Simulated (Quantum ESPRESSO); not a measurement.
# Calculated records

```xyz
2
Lattice="-2.781 0.000 2.781 0.000 2.781 2.781 -2.781 2.781 0.000" Properties=species:S:1:pos:R:3 pbc="T T T" subject="CaS (Oldhamite): how dense a q mesh" method="DFT LDA, scalar-relativistic, plane waves, PseudoDojo stringent norm-conserving pseudopotentials" program="Quantum ESPRESSO 7.5" settings_of_one_run="cutoff 72 Ry, 8×8×8 k-mesh, fixed occupations, response threshold 1.00e-18, field response on, 4×4×4 q-mesh" notes="The database entry behind the starting cell differs from later determinations by our own check (0.1 to 0.3 % short, probably kX units). These are harmonic frequencies at zero temperature: anharmonic shifts and linewidths and thermal expansion are left out." space_group_after_relaxation="Fm-3m" volume_per_atom="21.5 Å³" gap_on_the_k_mesh="1.97 eV" highest_optical_zone_centre_mode_no_lo_to_term="242.6 cm⁻¹" highest_mode_moved_by_the_lo_to_term="353.1 cm⁻¹" mean_high_frequency_dielectric_constant="5.42" largest_born_charge_in_size_third_of_the_trace="2.36 e" mean_static_dielectric_constant="11.5" q_mesh="4×4×4" lowest_mode_on_the_q_mesh_acoustic_ones_at_the_zone_centre_apart="90.1 cm⁻¹" zero_point_energy_per_atom="38.7 meV" heat_capacity_at_300_k="22.9 J/(mol atoms K)" vibrational_entropy_at_300_k="27.3 J/(mol atoms K)" imaginary_modes_on_the_q_mesh="none"
Ca    0.000    0.000    0.000
S    -2.781    2.781    2.781
```

Wall times in the study that this comes from, which may hold more runs than are used here (LDA, CaS, 2 atoms), on shared hosts:

| program | run | k-mesh | cutoff | q-mesh | hardware | runs | wall time |
| --- | --- | --- | --- | --- | --- | --- | --- |
| Quantum ESPRESSO's pw.x | SCF | 6×6×6 | 72 Ry | – | 4 MPI ranks of Arm Neoverse V2 | 1 | 3.1 s |
| Quantum ESPRESSO's pw.x | cell relaxation | 8×8×8 | 86 Ry | – | 4 MPI ranks of Arm Neoverse V2 | 1 | 38 s |
| Quantum ESPRESSO's pw.x | SCF | 8×8×8 | 72 Ry | – | 4 MPI ranks of Arm Neoverse V2 | 1 | 7.9 s |
| Quantum ESPRESSO's ph.x | phonons by linear response | 8×8×8 | 72 Ry | 4×4×4 | 4 MPI ranks of Arm Neoverse V2 | 1 | 46 min |
| Quantum ESPRESSO's q2r.x | real-space force constants | 8×8×8 | 72 Ry | 4×4×4 | 1 thread of Arm Neoverse V2 | 1 | 0.47 s |
| Quantum ESPRESSO's matdyn.x | phonon dispersion | 8×8×8 | 72 Ry | 4×4×4 | 1 thread of Arm Neoverse V2 | 1 | 0.47 s |
| Quantum ESPRESSO's matdyn.x | phonon density of states | 8×8×8 | 72 Ry | 4×4×4 | 1 thread of Arm Neoverse V2 | 1 | 2.4 s |
| Quantum ESPRESSO's dynmat.x | zone-centre modes, IR and Raman | 8×8×8 | 72 Ry | – | 1 thread of Arm Neoverse V2 | 2 | 0.45 s each |
| Quantum ESPRESSO's ph.x | phonons by linear response | 8×8×8 | 72 Ry | 1×1×1 | 4 MPI ranks of Arm Neoverse V2 | 1 | 1.9 min |
| Quantum ESPRESSO's q2r.x | real-space force constants | 8×8×8 | 72 Ry | 1×1×1 | 1 thread of Arm Neoverse V2 | 1 | 0.45 s |
| Quantum ESPRESSO's matdyn.x | phonon dispersion | 8×8×8 | 72 Ry | 1×1×1 | 1 thread of Arm Neoverse V2 | 1 | 0.45 s |
| Quantum ESPRESSO's matdyn.x | phonon density of states | 8×8×8 | 72 Ry | 1×1×1 | 1 thread of Arm Neoverse V2 | 1 | 6.2 s |

Each time is that of one step. Some steps read the files of earlier runs, which need not all be listed here.

[Host names and launcher messages were left out of these logs when they were recorded.]

[Logs are printed without paths, hosts, clocks, repeated set-up lines and the standing remarks that a program may print on its own settings, such as how far it seeks lower states.]

[Hosts, paths, dates, database ids (printed as entryN), source tags and the programs' standing remarks are cut or masked in the printed files.]
